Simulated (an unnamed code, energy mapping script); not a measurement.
# MnGe: energy mapping under LDA

How strongly do the moments of MnGe couple under LDA? The plan is to run several orders and fit a Heisenberg model.

Calculated with the unnamed code; LDA; plane waves, collinear spin, no spin–orbit coupling.

In doubt: warnings of the run leave room for a lower electronic state (step 3), so energies may not be the lowest and differences between runs may mislead.

## (1) The structure

It takes space group P2_13 (No. 198, cubic). The conventional cell has a = 4.725 Å, b = 4.725 Å, c = 4.725 Å, α = 90.00°, β = 90.00°, γ = 90.00°. Nearest to Mn lie 7 Ge at 2.41 to 2.65 Å. Nearest to Ge lie 7 Mn at 2.41 to 2.65 Å. Farther neighbours are not listed.

The cell comes from a database of computed structures, and need not be the one that the compound takes in experiment.

A plain semilocal functional is the cheapest rung. It tends to spread open shells too far.

## (2) Run 1 (parallel; cell A, 8 atoms)

The parallel order is the zero of energy for this cell and mesh.

input.yaml reads:

```yaml
crystal:
  lattice:
    - [4.72500306, 0.0, 0.0]
    - [0.0, 4.72500306, 0.0]
    - [0.0, 0.0, 4.72500306]
  atoms:
    - { symbol: Mn, position: [0.63711182, 0.13711182, 0.36288818], spin: 3.5 }
    - { symbol: Mn, position: [0.13711182, 0.36288818, 0.63711182], spin: 3.5 }
    - { symbol: Mn, position: [0.36288818, 0.63711182, 0.13711182], spin: 3.5 }
    - { symbol: Mn, position: [0.86288818, 0.86288818, 0.86288818], spin: 3.5 }
    - { symbol: Ge, position: [0.34236337, 0.84236337, 0.65763663] }
    - { symbol: Ge, position: [0.84236337, 0.65763663, 0.34236337] }
    - { symbol: Ge, position: [0.65763663, 0.34236337, 0.84236337] }
    - { symbol: Ge, position: [0.15763663, 0.15763663, 0.15763663] }
magnetization:
  spin_polarized: true
kpoints:
  mp_grid: { grid: [7, 7, 7] }
hamiltonian:
  xc: lda
scf:
  occupations: { method: fermi_dirac, width: 0.1 }
output:
  eigenvalues: true
```

Command:

```
dft run input.yaml --threads 8 --pin off --max-ram 14336MiB --backend cpu --events-out ev --progress --plain --runs-dir out
```

Numbers of over 12 decimals in the logs are rounded to 6 here.

Log:

```text
Engine: dft, x86_64-unknown-linux-gnu
Pseudopotentials: kind: paw
Pseudopotential: Mn, paw, valence charge 15, recommended cutoff 420 eV (normal), Mn.paw
Pseudopotential: Ge, paw, valence charge 14, recommended cutoff 420 eV (normal), Ge.paw
Functional definition: SPW92
  exchange = slater_x
  correlation = pw_c
Crystal: 8 atoms, lattice volume = 105.489 Å³
Basis set: ecut = 420 eV, 2103 PW (Γ)
Bands: 78, of which v1, the nominal top of the filled ones, is band 58 counted from 1 (57 counted from 0)
Symmetry: 12 space group operations
Space group: P213 (ITA 198), of the structure as read, at distance tolerance 4.7e-5 Å
Magnetic group: BNS 198.9 (UNI 1511), of the structure as read, at distance tolerance 4.7e-5 Å
k-points: 24 of 343 (time reversal used)
Non-local potential: Mn, projectors of the file, l = 0: 3, l = 1: 2, l = 2: 3, l = 3: 1
Non-local potential: Ge, projectors of the file, l = 0: 2, l = 1: 2, l = 2: 3, l = 3: 1
PAW form: soft (Blöchl's): semilocal exchange-correlation on the pseudo side does not see the compensation charge
PAW frozen core: Mn, regenerated for the run's functional, and the local potential with it (the file was generated under x = pbe(κ = 0.804, μ = 0.219515), c = pbe(β = 0.066725))
PAW frozen core: Ge, regenerated for the run's functional, and the local potential with it (the file was generated under x = pbe(κ = 0.804, μ = 0.219515), c = pbe(β = 0.066725))
PAW one-centre angular grid: Mn, 590 points (default); XC on 64 Gauss nodes
PAW one-centre angular grid: Ge, 590 points (default); XC on 64 Gauss nodes
Initial density: superposition of atomic densities (chi_scale 0.1, normalization cell)
Starting moments: Σ|m| = 14 μB on 4 of 8 sites
Initial wavefunctions: pseudopotential atomic-orbital guess
Functional: x = slater, c = lda
SCF iter   1: F=—  HF=-32229.896292 eV  |F-HF|=—  |Δ(HF+E_count)|=         —  Δρ=1.58e-1 (↑1.58e-1 ↓8.99e-2)  dr2=5.16e0  dr2_m=1.44e1  M=5.849 μB ∫|m|=6.690 μB  β_m=0.30  ethr=3.10e-3  ⟨swp⟩=5.0  Hψ=11663  notcnv=0  defer=31
Mixer restart at iter 1: flushing history
preconditioner: auto → Kerker (q_TF=auto, 2.772 Å⁻¹)  [metal: Δε(μ)=0.008 eV  Ē_g=17.570 eV  σ=0.100 eV  W_gap=0.02  n_scr=32 (ndim 8)  ℏωp=33.1 eV  f_vac=0.000  D(μ)=7.84/eV (n_scr^D=80)]
spin=Collinear: Kerker preconditioning applied to the charge; magnetization (m = ρ↑ − ρ↓) channel mixes plain (no charge-response kernel on spin).
SCF iter   2: F=—  HF=-32225.693010 eV  |F-HF|=—  |Δ(HF+E_count)|=    4.20e0  Δρ=5.43e-2 (↑5.43e-2 ↓5.37e-2)  dr2=7.73e-1  dr2_m=2.66e0  M=7.431 μB ∫|m|=8.478 μB  β_m=0.39  ethr=3.10e-3  ⟨swp⟩=2.0  Hψ=5589  notcnv=0  defer=230
SCF iter   3: F=—  HF=-32227.678292 eV  |F-HF|=—  |Δ(HF+E_count)|=    1.99e0  Δρ=3.46e-2 (↑2.08e-2 ↓3.46e-2)  dr2=9.11e-1  dr2_m=6.58e-1  M=7.443 μB ∫|m|=8.542 μB  β_m=0.70  ethr=6.67e-4  ⟨swp⟩=2.5  Hψ=5332  notcnv=0  defer=230
SCF iter   4: F=—  HF=-32228.965240 eV  |F-HF|=—  |Δ(HF+E_count)|=    1.29e0  Δρ=7.28e-3 (↑6.71e-3 ↓7.28e-3)  dr2=1.88e-1  dr2_m=2.00e-2  M=6.536 μB ∫|m|=7.581 μB  β_m=0.82  ethr=6.67e-4  ⟨swp⟩=3.4  Hψ=7804  notcnv=0  defer=249
SCF iter   5: F=—  HF=-32228.975566 eV  |F-HF|=—  |Δ(HF+E_count)|=         —  Δρ=1.29e-2 (↑1.29e-2 ↓2.70e-3)  dr2=1.68e-1  dr2_m=3.21e-2  M=6.200 μB ∫|m|=7.164 μB  β_m=0.82  ethr=1.62e-4  ⟨swp⟩=2.0  Hψ=7035  notcnv=0  defer=261
Mixer restart at iter 5: flushing history
SCF iter   6: F=—  HF=-32229.092549 eV  |F-HF|=—  |Δ(HF+E_count)|=   1.17e-1  Δρ=1.08e-2 (↑1.08e-2 ↓5.93e-3)  dr2=1.83e-2  dr2_m=6.24e-2  M=6.638 μB ∫|m|=7.641 μB  β_m=0.65  ethr=1.45e-4  ⟨swp⟩=2.0  Hψ=7037  notcnv=0  defer=261
SCF iter   7: F=—  HF=-32229.051053 eV  |F-HF|=—  |Δ(HF+E_count)|=   4.15e-2  Δρ=3.14e-3 (↑8.28e-4 ↓3.14e-3)  dr2=1.75e-2  dr2_m=1.80e-3  M=6.486 μB ∫|m|=7.476 μB  β_m=0.83  ethr=1.58e-5  ⟨swp⟩=2.0  Hψ=7591  notcnv=0  defer=257
SCF iter   8: F=—  HF=-32229.057727 eV  |F-HF|=—  |Δ(HF+E_count)|=   6.67e-3  Δρ=6.57e-3 (↑6.57e-3 ↓1.48e-3)  dr2=2.18e-2  dr2_m=1.38e-2  M=6.727 μB ∫|m|=7.751 μB  β_m=0.91  ethr=1.51e-5  ⟨swp⟩=2.0  Hψ=7215  notcnv=0  defer=257  recentre
SCF iter   9: F=—  HF=-32229.057305 eV  |F-HF|=—  |Δ(HF+E_count)|=   4.22e-4  Δρ=1.27e-3 (↑8.61e-4 ↓1.27e-3)  dr2=1.70e-3  dr2_m=3.70e-4  M=6.574 μB ∫|m|=7.579 μB  β_m=0.64  ethr=1.51e-5  ⟨swp⟩=2.0  Hψ=7055  notcnv=0  defer=257
SCF iter  10: F=—  HF=-32229.054700 eV  |F-HF|=—  |Δ(HF+E_count)|=   2.60e-3  Δρ=4.34e-4 (↑2.23e-4 ↓4.34e-4)  dr2=1.66e-4  dr2_m=5.50e-5  M=6.604 μB ∫|m|=7.614 μB  β_m=0.82  ethr=1.47e-6  ⟨swp⟩=2.1  Hψ=5827  notcnv=0  defer=257
SCF iter  11: F=—  HF=-32229.054595 eV  |F-HF|=—  |Δ(HF+E_count)|=   1.05e-4  Δρ=6.46e-5 (↑6.01e-5 ↓6.46e-5)  dr2=9.26e-7  dr2_m=3.14e-6  M=6.621 μB ∫|m|=7.635 μB  β_m=0.91  ethr=1.43e-7  ⟨swp⟩=2.0  Hψ=5766  notcnv=0  defer=257
SCF iter  12: F=—  HF=-32229.054594 eV  |F-HF|=—  |Δ(HF+E_count)|=   1.54e-6  Δρ=1.92e-5 (↑1.51e-5 ↓1.92e-5)  dr2=1.36e-6  dr2_m=6.71e-9  M=6.623 μB ∫|m|=7.638 μB  β_m=0.84  ethr=7.98e-10  ⟨swp⟩=2.0  Hψ=6253  notcnv=0  defer=257
SCF iter  13: F=—  HF=-32229.054594 eV  |F-HF|=—  |Δ(HF+E_count)|=   7.19e-8  Δρ=2.18e-6 (↑1.17e-6 ↓2.18e-6)  dr2=1.12e-8  dr2_m=4.53e-10  M=6.622 μB ∫|m|=7.637 μB  β_m=0.92  ethr=7.98e-10  ⟨swp⟩=2.0  Hψ=4593  notcnv=0  defer=257
SCF iter  14: F=-32229.054594 eV  HF=-32229.054594 eV  |F-HF|=6.55e-10  |Δ(HF+E_count)|=   1.97e-9  Δρ=5.55e-7 (↑3.76e-7 ↓5.55e-7)  dr2=8.38e-10  dr2_m=1.17e-11  M=6.622 μB ∫|m|=7.636 μB  ethr=9.64e-12  ⟨swp⟩=7.0  Hψ=12489  notcnv=0
SCF 1 converged in 14 iterations: F = -32229.054594 eV  dr2 = 8.38e-10
  greatest PAW one-centre occupation: 1.001 electrons in one spin orbital (limit 2), on the Mn atom at site 0 (counted from 0), in its partial waves of l = 1
SCF converged after 14 iterations
Magnetization: 6.6222 μB (61.3111 up, 54.6889 down)
Absolute magnetization: 7.6327 μB (∫|ρ↑−ρ↓|, with the PAW one-centre terms)
Spin contamination: 0.1536 ħ² per cell (⟨S²⟩ above its minimum at these occupations)
Per-site moments (μB) at R_I (Å): [(1.702042, 0.995035), (1.702042, 0.995035), (1.702042, 0.995035), (1.702042, 0.995035), (-0.069427, 0.995035), (-0.069427, 0.995035), (-0.069427, 0.995035), (-0.069427, 0.995035)]
Free energy (F): -32229.054594 eV
Harris-Foulkes:  -32229.054594 eV  (|F-HF|=6.55e-10)
Internal energy: -32228.828477 eV  (E = F + TS)
E sigma→0 (E₀):  -32228.941535 eV
Entropy (-TS):   -0.226117 eV (-28.265 meV/atom)
Fermi energy:    16.146668 eV
--- Per-component energies (eV) ---
  E_band       = -1029.163313
  E_kinetic    = 1691.172173
  E_local      = -14674.451440  (includes V_loc(G=0)·N_el)
  E_nonlocal   = 2672.375809
  E_hartree    = 6304.842588
  E_xc         = -761.953773
  E_vxc        = -854.253413  (∫ρ·V_xc dr)
  E_paw        = -12740.616463  (= ΣΔE_a)
  E_vpaw       = -2473.690087  (= ΣTr[D̂ρ^β])
  E_aug_tail   = 0.001109  (compensation charges beyond the density's cutoff)
  E_ewald      = -14729.367597
  E_core_change = 9.169117  (= ΣΔE_core)
  E_smearing   = -0.226117  (= −TS)
  E_closure    = 0.000000  (closes the sum)
  Σ components = -32229.054594   (vs F -32229.054594, Δ=0.00e0)
--- Band table (eV; the first three rows and the last of 48) ---
  k-point 0 ↑: bands = [... 54 lower, 14.3302, 15.5370, 15.5370, 15.5370, 15.5548, 15.5548, 16.2427, 16.2427, ... 16 higher]
  k-point 1 ↑: bands = [... 54 lower, 14.4876, 15.3674, 15.3705, 15.5200, 15.5666, 15.7556, 16.0972, 16.2003, ... 16 higher]
  k-point 2 ↑: bands = [... 54 lower, 14.5245, 15.0404, 15.2913, 15.4324, 15.6063, 15.7615, 15.9959, 16.0871, ... 16 higher]
  k-point 23 ↓: bands = [... 54 lower, 16.5296, 16.5713, 16.6240, 16.6651, 16.7243, 16.7333, 17.4707, 17.4745, ... 16 higher]
```

The job ended after 13 s (8 threads of Intel Xeon at 2.70GHz, shared host; peak memory 0.84 GiB; 79 s of CPU time).

Spin moment in the sphere by atom:

| atom | spin moment in the sphere (μB) |
| --- | --- |
| Mn1 | 1.70 |
| Mn2 | 1.70 |
| Mn3 | 1.70 |
| Mn4 | 1.70 |
| Ge5 | -0.07 |
| Ge6 | -0.07 |
| Ge7 | -0.07 |
| Ge8 | -0.07 |

The run ends ferromagnetic.

## (3) Compensated ++−− start in cell A (8 atoms)

Reversing part of the moments probes the couplings between the two sets.

input.yaml, the sections that differ from step 2:

```yaml
crystal:
  lattice:
    - [4.72500306, 0.0, 0.0]
    - [0.0, 4.72500306, 0.0]
    - [0.0, 0.0, 4.72500306]
  atoms:
    - { symbol: Mn, position: [0.63711182, 0.13711182, 0.36288818], spin: 3.5 }
    - { symbol: Mn, position: [0.13711182, 0.36288818, 0.63711182], spin: 3.5 }
    - { symbol: Mn, position: [0.36288818, 0.63711182, 0.13711182], spin: -3.5 }
    - { symbol: Mn, position: [0.86288818, 0.86288818, 0.86288818], spin: -3.5 }
    - { symbol: Ge, position: [0.34236337, 0.84236337, 0.65763663] }
    - { symbol: Ge, position: [0.84236337, 0.65763663, 0.34236337] }
    - { symbol: Ge, position: [0.65763663, 0.34236337, 0.84236337] }
    - { symbol: Ge, position: [0.15763663, 0.15763663, 0.15763663] }
# magnetization, kpoints, hamiltonian, scf, output: as in step 2
```

Log:

```text
[...]
Crystal: 8 atoms, lattice volume = 105.489 Å³
Basis set: ecut = 420 eV, 2103 PW (Γ)
Bands: 78, of which v1, the nominal top of the filled ones, is band 58 counted from 1 (57 counted from 0)
Symmetry: 2 space group operations
[...]
k-points: 100 of 343 (time reversal used)
[...]
Starting moments: Σ|m| = 14 μB on 4 of 8 sites
Starting magnetic order: altermagnet, d-wave, planar spin-momentum locking; spin-degenerate planes through Γ normal to [0 0 1], [0 1 0] of the run's lattice
[...]
SCF iter   1: F=—  HF=-32230.825776 eV  |F-HF|=—  |Δ(HF+E_count)|=         —  Δρ=1.49e-1 (↑1.49e-1 ↓1.49e-1)  dr2=5.66e0  dr2_m=1.98e1  M=-0.000 μB ∫|m|=5.467 μB  β_m=0.30  ethr=3.10e-3  ⟨swp⟩=4.0  Hψ=47607  notcnv=0  defer=355
[...]
SCF iter  16: F=-32228.836164 eV  HF=-32228.836164 eV  |F-HF|=1.09e-8  |Δ(HF+E_count)|=   3.95e-9  Δρ=1.50e-6 (↑1.25e-6 ↓1.50e-6)  dr2=8.27e-9  dr2_m=6.38e-11  M=0.000 μB ∫|m|=5.153 μB  ethr=1.26e-11  ⟨swp⟩=6.7  Hψ=58744  notcnv=0
SCF 1 converged in 16 iterations: F = -32228.836164 eV  dr2 = 8.27e-9
[...]
Following the negative reading down, search 1: the free energy F (with its fill's electron-count term) along its direction. At the converged state itself: F - F(close) = -6.461e-9 eV
  point 1 (+, 4.0e-4 eV away): F - F(close) = -2.147e-6 eV
  point 2 (+, 1.6e-3 eV away): F - F(close) = -8.441e-6 eV
  point 3 (+, 6.4e-3 eV away): F - F(close) = -3.361e-5 eV
  point 4 (+, 2.6e-2 eV away): F - F(close) = -1.334e-4 eV
  point 5 (+, 1.0e-1 eV away): F - F(close) = -5.227e-4 eV
  point 6 (+, 4.1e-1 eV away): F - F(close) = -1.944e-3 eV
  point 7 (+, 1.6e0 eV away): F - F(close) = -5.795e-3 eV
  point 8 (+, 6.6e0 eV away): F - F(close) = -2.538e-3 eV
  point 9 (-, 1.0e-1 eV away): F - F(close) = -5.241e-4 eV
  point 10 (-, 4.1e-1 eV away): F - F(close) = -1.966e-3 eV
  point 11 (-, 1.6e0 eV away): F - F(close) = -5.971e-3 eV
  point 12 (-, 6.6e0 eV away): F - F(close) = -3.643e-3 eV
[...]
Starting moments: Σ|m| = 14 μB on 4 of 8 sites; this step starts from the density that it was given
[...]
SCF 2 converged in 19 iterations: F = -32229.054594 eV  dr2 = 5.06e-8
[...]
The result is that of the SCF that stage 1 started: 0.22 eV lower in free energy than the state whose close was followed first; 16 iterations were spent on what was left
WARN: the starting moments were not kept: 2 of 4 ended reversed and 2 kept their direction, counting a site from 0.1 μB. The largest reversed, site 1 (counted from 0, in the order of the report's site_moments_mub), started with +3.5 μB and closes at -1.7e0 μB in its sphere. The starting moments cancel, and the net magnetisation is 6.7e0 μB in size, over 0.1 of its absolute magnetisation of 7.6e0 μB. The SCF closed on [...]
SCF converged after 19 iterations
Magnetization: -6.6223 μB (54.6889 up, 61.3111 down)
Absolute magnetization: 7.6328 μB (∫|ρ↑−ρ↓|, with the PAW one-centre terms)
[...]
Per-site moments (μB) at R_I (Å): [(-1.702051, 0.995035), (-1.702051, 0.995035), (-1.702048, 0.995035), (-1.702048, 0.995035), (0.069427, 0.995035), (0.069427, 0.995035), (0.069427, 0.995035), (0.069427, 0.995035)]
Free energy (F): -32229.054594 eV
[...]
Internal energy: -32228.828478 eV  (E = F + TS)
E sigma→0 (E₀):  -32228.941536 eV
Entropy (-TS):   -0.226116 eV (-28.264 meV/atom)
Fermi energy:    16.146622 eV
[...]
--- Band table (eV; the first three rows and the last of 200) ---
  k-point 0 ↑: bands = [... 54 lower, 15.2100, 16.9921, 16.9921, 16.9921, 17.2096, 17.2096, 17.7440, 17.7440, ... 16 higher]
  k-point 1 ↑: bands = [... 54 lower, 15.4169, 16.8100, 16.8996, 17.1337, 17.1663, 17.2114, 17.5969, 17.6910, ... 16 higher]
  k-point 2 ↑: bands = [... 54 lower, 15.5280, 16.4929, 16.8617, 17.0644, 17.1801, 17.2073, 17.4771, 17.5573, ... 16 higher]
  k-point 99 ↓: bands = [... 54 lower, 14.7643, 14.9033, 14.9675, 14.9986, 15.3595, 15.3862, 16.1291, 16.2256, ... 16 higher]
```

Wall time 4.5 min (8 threads); peak memory 2 GiB; 33 min of CPU time.

Spin moment in the sphere by atom:

| atom | spin moment in the sphere (μB) |
| --- | --- |
| Mn1 | -1.70 |
| Mn2 | -1.70 |
| Mn3 | -1.70 |
| Mn4 | -1.70 |
| Ge5 | 0.07 |
| Ge6 | 0.07 |
| Ge7 | 0.07 |
| Ge8 | 0.07 |

The run ends ferromagnetic, not as typed: a moment turned or collapsed in the SCF or in the program's search for a lower state.

## (4) Order 3: uncompensated +++−, cell A of 8 atoms

Reversing part of the moments probes the couplings between the two sets.

Edit input.yaml of step 3 so:

```diff
@@ -8,3 +8,3 @@
     - { symbol: Mn, position: [0.13711182, 0.36288818, 0.63711182], spin: 3.5 }
-    - { symbol: Mn, position: [0.36288818, 0.63711182, 0.13711182], spin: -3.5 }
+    - { symbol: Mn, position: [0.36288818, 0.63711182, 0.13711182], spin: 3.5 }
     - { symbol: Mn, position: [0.86288818, 0.86288818, 0.86288818], spin: -3.5 }
```

Log:

```text
[...]
Crystal: 8 atoms, lattice volume = 105.489 Å³
Basis set: ecut = 420 eV, 2103 PW (Γ)
Bands: 78, of which v1, the nominal top of the filled ones, is band 58 counted from 1 (57 counted from 0)
Symmetry: 3 space group operations
[...]
k-points: 60 of 343 (time reversal used)
[...]
Starting moments: Σ|m| = 14 μB on 4 of 8 sites
[...]
k-point 0 ↑: bands = [... 54 lower, 14.3302, 15.5370, 15.5370, 15.5370, 15.5549, 15.5549, 16.2427, 16.2427, ... 16 higher]
  k-point 1 ↑: bands = [... 54 lower, 14.4876, 15.3674, 15.3705, 15.5200, 15.5666, 15.7556, 16.0972, 16.2003, ... 16 higher]
  k-point 2 ↑: bands = [... 54 lower, 14.5245, 15.0404, 15.2913, 15.4324, 15.6063, 15.7615, 15.9959, 16.0871, ... 16 higher]
  k-point 59 ↓: bands = [... 54 lower, 16.5296, 16.5713, 16.6240, 16.6651, 16.7243, 16.7333, 17.4707, 17.4745, ... 16 higher]
[key lines of the parts left out:]
SCF converged after 18 iterations
Magnetization: 6.6222 μB (61.3111 up, 54.6889 down)
Free energy (F): -32229.054594 eV
Fermi energy:    16.146674 eV
```

It took 36 s on 8 threads; peak memory 1.2 GiB.

The run ends ferromagnetic, not as typed: a moment turned or collapsed in the SCF or in the program's search for a lower state.

## (5) Parallel start in cell B (16 atoms)

The parallel order again, as the reference for this cell.

input.yaml reads:

```yaml
crystal:
  lattice:
    - [4.72500306, 0.0, 0.0]
    - [0.0, 4.72500306, 0.0]
    - [0.0, 0.0, 9.45000612]
  atoms:
    - { symbol: Mn, position: [0.63711182, 0.13711182, 0.18144409], spin: 3.5 }
    - { symbol: Mn, position: [0.63711182, 0.13711182, 0.68144409], spin: 3.5 }
    - { symbol: Mn, position: [0.13711182, 0.36288818, 0.31855591], spin: 3.5 }
    - { symbol: Mn, position: [0.13711182, 0.36288818, 0.81855591], spin: 3.5 }
    - { symbol: Mn, position: [0.36288818, 0.63711182, 0.06855591], spin: 3.5 }
    - { symbol: Mn, position: [0.36288818, 0.63711182, 0.56855591], spin: 3.5 }
    - { symbol: Mn, position: [0.86288818, 0.86288818, 0.43144409], spin: 3.5 }
    - { symbol: Mn, position: [0.86288818, 0.86288818, 0.93144409], spin: 3.5 }
    - { symbol: Ge, position: [0.34236337, 0.84236337, 0.328818315] }
    - { symbol: Ge, position: [0.34236337, 0.84236337, 0.828818315] }
    - { symbol: Ge, position: [0.84236337, 0.65763663, 0.171181685] }
    - { symbol: Ge, position: [0.84236337, 0.65763663, 0.671181685] }
    - { symbol: Ge, position: [0.65763663, 0.34236337, 0.421181685] }
    - { symbol: Ge, position: [0.65763663, 0.34236337, 0.921181685] }
    - { symbol: Ge, position: [0.15763663, 0.15763663, 0.078818315] }
    - { symbol: Ge, position: [0.15763663, 0.15763663, 0.578818315] }
magnetization:
  spin_polarized: true
kpoints:
  mp_grid: { grid: [7, 7, 4] }
hamiltonian:
  xc: lda
scf:
  occupations: { method: fermi_dirac, width: 0.1 }
output:
  eigenvalues: true
```

Log:

```text
[...]
Crystal: 16 atoms, lattice volume = 210.978 Å³
Basis set: ecut = 420 eV, 4191 PW (Γ)
Bands: 156, of which v1, the nominal top of the filled ones, is band 116 counted from 1 (115 counted from 0)
Symmetry: 8 space group operations
[...]
k-points: 48 of 196 (time reversal used)
[...]
Starting moments: Σ|m| = 28 μB on 8 of 16 sites
[...]
k-point 0 ↑: bands = [... 112 lower, 15.3110, 15.5367, 15.5367, 15.5367, 15.5545, 15.5546, 15.7250, 15.7250, ... 36 higher]
  k-point 1 ↑: bands = [... 112 lower, 15.3753, 15.3850, 15.4032, 15.5280, 15.5638, 15.6535, 15.7372, 15.7383, ... 36 higher]
  k-point 2 ↑: bands = [... 112 lower, 15.3047, 15.3047, 15.4557, 15.4557, 15.5921, 15.5921, 15.7733, 15.7733, ... 36 higher]
  k-point 47 ↓: bands = [... 112 lower, 16.4557, 16.4557, 16.5322, 16.5322, 16.8040, 16.8040, 16.8724, 16.8724, ... 36 higher]
[key lines of the parts left out:]
SCF converged after 14 iterations
Magnetization: 13.2529 μB (122.6264 up, 109.3736 down)
Free energy (F): -64458.109269 eV
Fermi energy:    16.146822 eV
```

The job ended after 89 s (8 threads; peak memory 3.1 GiB).

The run ends ferromagnetic. For each magnetic atom its energy differs from the parallel run of the first cell by -0.04 meV, an error that one common reference would have brought in.

[end of part 1 of 2]

[Logs and program files are shortened in this print: banners, set-up blocks, solver, clock and traceback lines can be left out without a mark of their own.]

[Logs are printed without paths, hosts, clocks, repeated set-up lines and the standing remarks that a program may print on its own settings, such as how far it seeks lower states.]

[Hosts, paths, dates, database ids (printed as entryN), source tags and the programs' standing remarks are cut or masked in the printed files.]

[Where a cell is said to come from a database of computed structures, the database is the Materials Project.]
